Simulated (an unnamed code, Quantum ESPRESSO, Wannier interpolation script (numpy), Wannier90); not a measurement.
# Fe4N: intrinsic Hall effects, part 3 of 3

Wanted: a Wannier model of Fe4N with spin–orbit coupling, checked against the run, and its Hall response.

Quantum ESPRESSO and Wannier90; PBE, plane waves, spinors with spin–orbit coupling; Wannier interpolation.

So far. Step 2 (Self-consistent run): The run ends ferromagnetic, in the typed pattern.

### Step 9. Interpolation on dense meshes

Level of this step: Wannier interpolation of PBE plane-wave DFT on spinors with spin-orbit coupling, PseudoDojo norm-conserving fully relativistic potentials; rigid bands, intrinsic parts; majority spin along the axis (Wannier interpolation script (numpy)).

Now the model is summed over the zone. Several meshes show the convergence; the finer ones use the symmetry of the state to skip equivalent points.

A script takes Wannier90's subspace and gauge as they are, with no iterations of its own, and reads the exact spin matrices. Pairs of states closer than 0.02 eV are damped in the spin and orbital sums (the key broadening serves the optics alone). Meshes are rounded to multiples of the Wannier mesh, and the results are averaged over the point group, which imposes its zeros and equalities. The key l_leaves_out drops the listed p shells from the orbital operator. Vectors are given as (σ_yz, σ_zx, σ_xy). The axis is that of the majority spin, which the programs print as a positive magnetization (up less down electrons); the magnetic moment of electrons points against their spin, so papers that count along it give the other sign.

File berry.in:

```
seed = w
model = wannier90
reduce_mesh = true
fermi_energy = 19.10596
temperature = 300
threads = 4
electrons = 37
moments = 1.391 1.390 -0.000  1.391 1.391 -0.000  1.390 1.391 -0.000  1.886 1.886 -0.000  0.024 0.024 0.000
meshes = 16 16 16  32 32 32  48 48 48
outer_window = 0.5 71.98
frozen_window = 0.5 22.11
l_leaves_out = 2 5 8 11  # p shells of the metals
broadening = 0.2
plane = -0.5 -0.0 -0.5  1 0 0  0 0 1
plane_points = 61
node_window = 0.2
node_mesh = 10
```

Launch:

```
python berry.py berry.in
```

Output:

```text
Wannier interpolation of Berry-phase quantities

 bands 162, functions 80, k-points 64 (4 4 4), neighbours 6
 states in the outer window: 152 to 161; frozen: 48 to 51
 subspace: Omega_I = 41.0925 A^2 [...]; least singular value of the projections 2.39e-01; [...]; share on the trial orbitals 0.9877
 total spread 74.8401 A^2
   n      centre (A)                     spread (A^2)
   1    0.0000    1.8368    1.8368     1.5675
   2    0.0000    1.8368    1.8368     1.5675
   3    0.0000    1.8368    1.8368     1.5201
   4    0.0000    1.8368    1.8368     1.5201
   5    0.0000    1.8368    1.8368     1.5328
   6    0.0000    1.8368    1.8368     1.5328
[...]
sums are averaged over 8 operations of the point group (4 with time reversal)
 Fermi level of the model for 37 electrons at 300 K: 19.1195 eV (+14 meV from the typed one)
 model ready after 28 s

 anomalous Hall conductivity at the Fermi level (S/cm)
   mesh            T = 0: yz          zx          xy    |  T: yz          zx          xy       seconds   points summed
   16   16   16       -902.0      -902.0         0.0  |     -1085.3     -1085.3         0.0      22.2      4096
   32   32   32      -1252.7     -1252.7         0.0  |     -1356.4     -1356.4         0.0      37.1      6720
   48   48   48      -1095.0     -1095.0         0.0  |     -1134.1     -1134.1         0.0     104.4     19264
 mesh 16 16 16: spin Hall z:xy x:yz y:zx    -129.2     -54.3    -134.1; orbital    2152.8    2079.0    2020.6; Nernst  -3.859  -3.859   0.000
 mesh 32 32 32: spin Hall z:xy x:yz y:zx    -124.2     -47.1     -64.8; orbital    2121.4    2098.7    2088.5; Nernst  -8.690  -8.690   0.000
 mesh 48 48 48: spin Hall z:xy x:yz y:zx     -98.1     -50.2     -67.7; orbital    2092.3    2069.8    2059.1; Nernst  -3.264  -3.264   0.000
 largest part removed by the averaging on the shifted mesh 16 16 16 (noise of model and mesh): ahc 16, shc 95, ohc 170

 at the Fermi level, T = 300 K: states below 37.000, density of states 6.812 /eV a cell
 anomalous Nernst conductivity yz zx xy (A/(m K)):    -3.264    -3.264     0.000
 plasma energies xx yy zz (eV):    4.151    4.151    4.149
 spin moment of the model (muB):    6.598    6.598    0.000
 orbital moment about the atoms (muB):   0.2029   0.2029   0.0000
 spin Hall conductivity ((hbar/e) S/cm); rows current, columns field
   x         0.0        0.0      -87.7
             0.0        0.0      -50.2
            88.4       67.7        0.0
   y         0.0        0.0       50.2
             0.0        0.0       87.7
           -67.7      -88.4        0.0
   z        36.2      -98.1        0.0
            98.1      -36.2        0.0
             0.0        0.0        0.0
 orbital (atom-centred) Hall conductivity ((hbar/e) S/cm); rows current, columns field
   x         0.0        0.0      -13.0
             0.0        0.0     2069.8
            -2.9    -2059.1        0.0
   y         0.0        0.0    -2069.8
             0.0        0.0       13.0
          2059.1        2.9        0.0
   z        18.9     2092.3        0.0
         -2092.3      -18.9        0.0
             0.0        0.0        0.0
[...]
curvature map on 61 x 61 points: largest |Omega| x y z (A^2)     9270.4      178.3     7334.1

 touching points of neighbouring bands within 0.2 eV: 40 found (42 s; the search isn't exhaustive)
    k (fractional)              lower band  E-EF (eV)  Chern number
   0.0110   0.0110   0.0000       38       0.160 line or unresolved
   0.2188   0.2188   0.2223       36       0.068 line or unresolved
   0.2185   0.2185  -0.1668       36       0.059 line or unresolved
  -0.1169   0.1169  -0.1612       38       0.180 line or unresolved
   0.1168  -0.1168  -0.1612       38       0.180 line or unresolved
  -0.1333  -0.2432   0.1917       37       0.034 line or unresolved
  -0.2432  -0.1333   0.1917       37       0.034 line or unresolved
  -0.3776   0.2693   0.2450       37       0.076 line or unresolved
   0.2693  -0.3776   0.2450       37       0.076 line or unresolved
  -0.0696  -0.3316   0.2605       38       0.070 line or unresolved
  -0.3316  -0.0696   0.2605       38       0.070 line or unresolved
  -0.1460   0.1460  -0.0957       38       0.182 line or unresolved
   0.1460  -0.1460  -0.0957       38       0.182 line or unresolved
  -0.2075   0.2075   0.2230       36       0.066 line or unresolved
   0.2076  -0.2076   0.2230       36       0.066 line or unresolved
  -0.1396   0.2181  -0.2167       37       0.040 line or unresolved
   0.2181  -0.1396  -0.2167       37       0.040 line or unresolved
   0.2106  -0.2823  -0.1691       37       0.073 line or unresolved
  -0.2823   0.2106  -0.1691       37       0.073 line or unresolved
   0.1610   0.1610   0.0000       38       0.164 line or unresolved
   0.2524  -0.2524   0.0509       37      -0.067 line or unresolved
  -0.2524   0.2524   0.0509       37      -0.067 line or unresolved
  -0.3794   0.3794  -0.1733       37       0.074 line or unresolved
   0.3794  -0.3794  -0.1733       37       0.074 line or unresolved
  -0.1983  -0.2771  -0.1776       37       0.073 line or unresolved
  -0.2771  -0.1983  -0.1776       37       0.073 line or unresolved
   0.1983   0.2771  -0.1776       37       0.073 line or unresolved
   0.2771   0.1983  -0.1776       37       0.073 line or unresolved
   0.0164   0.2947  -0.5000       36      -0.119 line or unresolved
   0.2947   0.0164  -0.5000       36      -0.119 line or unresolved
  -0.2664   0.1366  -0.2334       37       0.059 line or unresolved
   0.1366  -0.2664  -0.2334       37       0.059 line or unresolved
  -0.2474  -0.2474  -0.1095       38       0.037 line or unresolved
  -0.4950  -0.4950   0.0000       36      -0.005 line or unresolved
  -0.2667  -0.2667   0.1081       37       0.047 line or unresolved
  -0.0175   0.3420   0.3300       36      -0.081 line or unresolved
   0.3420  -0.0175   0.3300       36      -0.081 line or unresolved
  -0.2930  -0.1551   0.1424       38       0.072 line or unresolved
  -0.1551  -0.2930   0.1424       38       0.072 line or unresolved
   0.4796  -0.1349   0.5000       37       0.010 line or unresolved

 done after 267 s
```

The job ended after 4.5 min (4 threads of Arm Neoverse V1, shared host; peak memory 1.1 GiB; 13 min of CPU time).

The model follows the run's bands within 1.5 eV of the Fermi energy to 6.7 meV r.m.s. and 102 meV at worst, inside the 50 and 400 meV that were set as limits.

On the meshes from coarse to fine the Hall conductivity along the spin axis at 300 K reads -1535, -1918 and -1604 S/cm. The last step changes it by about 20 %, so the sum is not converged.

T = 300 K, mesh [48, 48, 48]. The anomalous Hall conductivity, yz = zx by shift of the Fermi energy, zero at the neutral filling:

| shift of the Fermi energy (eV) | anomalous Hall conductivity, yz = zx (S/cm) |
| --- | --- |
| -1.50 | -306 |
| -1.40 | -952 |
| -1.30 | -484 |
| -1.20 | -138 |
| -1.10 | -49.8 |
| -1.00 | -184 |
| -0.90 | -368 |
| -0.80 | -281 |
| -0.65 | -532 |
| -0.55 | -226 |
| -0.45 | -123 |
| -0.35 | -333 |
| -0.25 | -813 |
| -0.15 | -1091 |
| -0.05 | -1371 |
| 0.00 | -1134 |
| 0.05 | -936 |
| 0.15 | -784 |
| 0.25 | -580 |
| 0.35 | -611 |
| 0.45 | -472 |
| 0.55 | -596 |
| 0.65 | -650 |
| 0.80 | -544 |
| 0.90 | -543 |
| 1.00 | -320 |
| 1.10 | -286 |
| 1.20 | 4.7 |
| 1.30 | -420 |
| 1.40 | -425 |
| 1.50 | -59.3 |

Sign(Ω) log10(1 + |Ω|/Å²), Ω along x of the filled states over k along [1.0, 0.0, 0.0] and k along [0.0, 0.0, 1.0].

Ten even steps from '_' (-1.80) to '@' (2.06), each cell a mean:
```
==::--::..--++++==========--====--==========++++--..::--::==
==------__--++++==========--====--==========++++--__------==
##**++==__==++++==++++++************++++++==++++==__==++**##
@@@@@@%%**====--==******++==----==++******==--====**%%@@@@@@
++++++++++++----++++++++++********++++++++++----++++++++++++
++++++++**##++++++++++++++++++++++++++++++++++++##**++++++++
++++++++++======++++++++++========++++++++++======++++++++++
++++++++==----==++++++================++++++==----==++++++++
++++++**----==++++++====================++++++==----**++++++
****####::--++++++========================++++++--::####****
######@@..==++++============================++++==..@@######
######@@..==++++============================++++==..@@######
****####::--++++++========================++++++--::####****
++++++**----==++++++====================++++++==----**++++++
++++++++==----==++++++================++++++==----==++++++++
++++++++++======++++++++++========++++++++++======++++++++++
++++++++**##++++++++++++++++++++++++++++++++++++##**++++++++
++++++++++++----++++++++++********++++++++++----++++++++++++
@@@@@@%%**====--==******++==----==++******==--====**%%@@@@@@
##**++==__==++++==++++++************++++++==++++==__==++**##
==------__--++++==========--====--==========++++--__------==
==::--::..--++++==========--====--==========++++--..::--::==
```
Columns: k along [1.0, 0.0, 0.0] from -0.5 to 0.5; rows upwards: k along [0.0, 0.0, 1.0] from -0.5 to 0.5.

Touching points found near the Fermi energy:

| k1 | k2 | k3 | lower band of the model | E - EF (eV) | Chern number (0: line or unresolved) |
| --- | --- | --- | --- | --- | --- |
| 0.011 | 0.011 | 0 | 38 | 0.16 | 0 |
| 0.2188 | 0.2188 | 0.2223 | 36 | 0.068 | 0 |
| 0.2185 | 0.2185 | -0.1668 | 36 | 0.059 | 0 |
| -0.1169 | 0.1169 | -0.1612 | 38 | 0.18 | 0 |
| 0.1168 | -0.1168 | -0.1612 | 38 | 0.18 | 0 |
| -0.1333 | -0.2432 | 0.1917 | 37 | 0.034 | 0 |
| -0.2432 | -0.1333 | 0.1917 | 37 | 0.034 | 0 |
| -0.3776 | 0.2693 | 0.245 | 37 | 0.076 | 0 |
| 0.2693 | -0.3776 | 0.245 | 37 | 0.076 | 0 |
| -0.0696 | -0.3316 | 0.2605 | 38 | 0.07 | 0 |
| -0.3316 | -0.0696 | 0.2605 | 38 | 0.07 | 0 |
| -0.146 | 0.146 | -0.0957 | 38 | 0.182 | 0 |
| 0.146 | -0.146 | -0.0957 | 38 | 0.182 | 0 |
| -0.2075 | 0.2075 | 0.223 | 36 | 0.066 | 0 |
| 0.2076 | -0.2076 | 0.223 | 36 | 0.066 | 0 |
| -0.1396 | 0.2181 | -0.2167 | 37 | 0.04 | 0 |
| 0.2181 | -0.1396 | -0.2167 | 37 | 0.04 | 0 |
| 0.2106 | -0.2823 | -0.1691 | 37 | 0.073 | 0 |
| -0.2823 | 0.2106 | -0.1691 | 37 | 0.073 | 0 |
| 0.161 | 0.161 | 0 | 38 | 0.164 | 0 |
| 0.2524 | -0.2524 | 0.0509 | 37 | -0.067 | 0 |
| -0.2524 | 0.2524 | 0.0509 | 37 | -0.067 | 0 |
| -0.3794 | 0.3794 | -0.1733 | 37 | 0.074 | 0 |
| 0.3794 | -0.3794 | -0.1733 | 37 | 0.074 | 0 |
| -0.1983 | -0.2771 | -0.1776 | 37 | 0.073 | 0 |
| -0.2771 | -0.1983 | -0.1776 | 37 | 0.073 | 0 |
| 0.1983 | 0.2771 | -0.1776 | 37 | 0.073 | 0 |
| 0.2771 | 0.1983 | -0.1776 | 37 | 0.073 | 0 |
| 0.0164 | 0.2947 | -0.5 | 36 | -0.119 | 0 |
| 0.2947 | 0.0164 | -0.5 | 36 | -0.119 | 0 |
| -0.2664 | 0.1366 | -0.2334 | 37 | 0.059 | 0 |
| 0.1366 | -0.2664 | -0.2334 | 37 | 0.059 | 0 |
| -0.2474 | -0.2474 | -0.1095 | 38 | 0.037 | 0 |
| -0.495 | -0.495 | 0 | 36 | -0.005 | 0 |
| -0.2667 | -0.2667 | 0.1081 | 37 | 0.047 | 0 |
| -0.0175 | 0.342 | 0.33 | 36 | -0.081 | 0 |
| 0.342 | -0.0175 | 0.33 | 36 | -0.081 | 0 |
| -0.293 | -0.1551 | 0.1424 | 38 | 0.072 | 0 |
| -0.1551 | -0.293 | 0.1424 | 38 | 0.072 | 0 |
| 0.4796 | -0.1349 | 0.5 | 37 | 0.01 | 0 |

Lorentzian half width 0.2 eV; sound only where both levels lie in the frozen window. The interband conductivity by photon energy:

| photon energy (eV) | Re xx = Re yy = Re zz (S/cm) | Re yz = Re zx (S/cm) | Im yz = Im zx (S/cm) |
| --- | --- | --- | --- |
| 0.0000 | 4333 | -349 | 0 |
| 0.2500 | 4044 | -248 | -111 |
| 0.5000 | 4218 | -205 | -106 |
| 0.7500 | 4247 | -188 | -134 |
| 1.0000 | 4817 | -150 | -159 |
| 1.2500 | 4856 | -102 | -163 |
| 1.5000 | 4503 | -76 | -153 |
| 1.7500 | 4403 | -47 | -143 |
| 2.0000 | 4357 | -36 | -118 |
| 2.2500 | 4705 | -50 | -114 |
| 2.5000 | 5408 | -43 | -131 |
| 2.7500 | 5933 | -23 | -146 |
| 3.0000 | 6325 | 18 | -146 |
| 3.2500 | 6186 | 40 | -114 |
| 3.5000 | 5878 | 45 | -93 |
| 3.7500 | 5484 | 43 | -73 |
| 4.0000 | 5337 | 35 | -66 |
| 4.2500 | 5195 | 36 | -62 |
| 4.5000 | 4963 | 40 | -57 |
| 4.7500 | 4762 | 41 | -43 |
| 5.0000 | 4829 | 32 | -34 |
| 5.2500 | 5157 | 19 | -35 |
| 5.5000 | 4993 | 18 | -50 |
| 5.7500 | 5002 | 36 | -55 |
| 6.0000 | 5019 | 50 | -44 |

### Step 10. Spin Hall conductivity by postw90

postw90 gives one component by its own formula, as a check of size and sign.

File w.win:

```
(the same file with)
berry = true
berry_task = shc
shc_method = qiao
berry_kmesh = 12 12 12
shc_alpha = 1
shc_beta = 2
shc_gamma = 3
kubo_adpt_smr = false
kubo_smr_fixed_en_width = 0.05
fermi_energy_min = 18.1060
fermi_energy_max = 20.1060
fermi_energy_step = 0.1
```

Launch:

```
OMP_NUM_THREADS=1 mpirun -n 4 postw90.x w > shc.out
```

Output:

```text
[excerpt: banners, tables of k-points and intermediate centres left out]
                                    SYSTEM
                                    ------
                              Lattice Vectors (Ang)
                    a_1     3.673673   0.000000   0.000000
                    a_2     0.000000   3.673673   0.000000
                    a_3     0.000000   0.000000   3.673673
                   Unit Cell Volume:      49.57943  (Ang^3)
                        Reciprocal-Space Vectors (Ang^-1)
                    b_1     1.710328   0.000000   0.000000
                    b_2     0.000000   1.710328   0.000000
                    b_3     0.000000   0.000000   1.710328
 *----------------------------------------------------------------------------*
 |   Site       Fractional Coordinate          Cartesian Coordinate (Ang)     |
 +----------------------------------------------------------------------------+
 | fe   1   0.00000   0.50000   0.50000   |    0.00000   1.83684   1.83684    |
 | fe   2   0.50000   0.50000   0.00000   |    1.83684   1.83684   0.00000    |
 | fe   3   0.50000   0.00000   0.50000   |    1.83684   0.00000   1.83684    |
 | fe   4   0.00000   0.00000   0.00000   |    0.00000   0.00000   0.00000    |
 | n    1   0.50000   0.50000   0.50000   |    1.83684   1.83684   1.83684    |
 *----------------------------------------------------------------------------*
 *-------------------------------- POSTW90 -----------------------------------*
 |  Number of Wannier Functions               :                80             |
 |  Number of electrons per state             :                 1             |
 |  Scissor shift applied to conduction bands :             0.000             |
 |  Number of valence bands                   :       not defined             |
[... cut ...]
 +----------------------------------------------------------------------------+
 | Completeness relation is fully satisfied [Eq. (B1), PRB 56, 12847 (1997)]  |
 +----------------------------------------------------------------------------+
 |                  b_k Vectors (Ang^-1) and Weights (Ang^2)                  |
 |                  ----------------------------------------                  |
 |            No.         b_k(x)      b_k(y)      b_k(z)        w_b           |
 |            ---        --------------------------------     --------        |
 +----------------------------------------------------------------------------+
 |                           b_k Directions (Ang^-1)                          |
 |                           -----------------------                          |
 |            No.           x           y           z                         |
 |            ---        --------------------------------                     |
 +----------------------------------------------------------------------------+
 Reading restart information from file w.chk :
 written on   at 23:44:25 ... done
 Reading overlaps from w.mmn in get_AA_R
 Reading spin matrices from w.spn in get_SS_R : Created
 Reading spin matrices from w.spn in get_SHC_R : Created
 Reading overlaps from w.mmn in get_SHC_R
 Properties calculated in module  b e r r y
   * Spin Hall Conductivity
     Qiao's SHC (Phys.Rev.B 98.214402)
     Fermi energy scan
 Calculation started
   k-points       wall      diff
 Interpolation grid: 12 12 12
 Using fixed smearing
       fixed smearing width    0.050 eV
 Output data files related to Spin Hall conductivity:
   * w-shc-fermiscan.dat
 All done: postw90 exiting
[key lines of the parts left out:]
|  Fermi energy     :      21 steps from   18.106 to   20.106 eV             |
```

The component asked for, z:xy, has its spin off the axis of the moments.

T = 0 K, mesh [12, 12, 12]. The spin Hall conductivity, z:xy by shift of the Fermi energy, zero at the Fermi energy typed for the model:

| shift of the Fermi energy (eV) | spin Hall conductivity, z:xy ((hbar/e) S/cm) |
| --- | --- |
| -1.000 | 163 |
| -0.900 | 764 |
| -0.800 | 325 |
| -0.700 | -36.2 |
| -0.600 | -6.7 |
| -0.500 | 36.6 |
| -0.400 | -20.5 |
| -0.300 | -173 |
| -0.200 | -115 |
| -0.100 | 1.9 |
| 0.000 | -27.9 |
| 0.100 | -23.2 |
| 0.200 | -37 |
| 0.300 | -20.2 |
| 0.400 | -1.9 |
| 0.500 | -20.2 |
| 0.600 | -3.1 |
| 0.700 | -1215 |
| 0.800 | -1219 |
| 0.900 | -1220 |
| 1.000 | -1127 |

The scan is centred on the Fermi energy typed for the model. At zero temperature and on this coarse mesh it is a rough check: at zero shift it gives -27.9, and the dense sum at 300 K gave -98.1 for this component. The two also damp close pairs of states differently (0.05 and 0.02 eV), which matters where spin–orbit splittings are that small.

### Step 11. Summary of results

```json
{
  "state": "ferromagnetic",
  "anomalous Hall conductivity at 300 K (yz, zx, xy)": "-1134, -1134, 0 S/cm",
  "anomalous Nernst conductivity at 300 K": "-3.3, -3.3, 0 A/(m K), in doubt",
  "Wannier functions": "80, miss along the path 6.7 meV r.m.s. near the Fermi energy"
}
```

In words: At 300 K the intrinsic Hall conductivity along the spin axis is -1604 S/cm (in doubt, see below). In doubt: the Hall value (not converged in the mesh) and the Nernst value (not converged in the mesh). A shift of the Fermi energy by ±0.1 eV moves the largest component between -1371 and -882 S/cm. The curvature is concentrated in small spots (up to 9270 Å² on the map), which is why the sums need dense meshes. No headline spin Hall value is taken, since the listed components don't have their spin along these moments. Only the intrinsic part is computed; wherever there are carriers, scattering adds side-jump and skew parts of either sign. The typed magnetic state was kept; it was not shown to be the lowest, and a real sample may order otherwise. The cell comes from a database of computed structures and need not be a phase that has been made.

[Logs and program files are shortened in this print: banners, set-up blocks, solver, clock and traceback lines can be left out without a mark of their own.]

[Logs are printed without paths, hosts, clocks, repeated set-up lines and the standing remarks that a program may print on its own settings, such as how far it seeks lower states.]

[Hosts, paths, dates, database ids (printed as entryN), source tags and the programs' standing remarks are cut or masked in the printed files.]

[Where a cell is said to come from a database of computed structures, the database is the Materials Project.]

[Lattice constants of own cells that a recipe calls measured were typed without a cited source.]

[This study's Quantum ESPRESSO runs used version 7.5.]
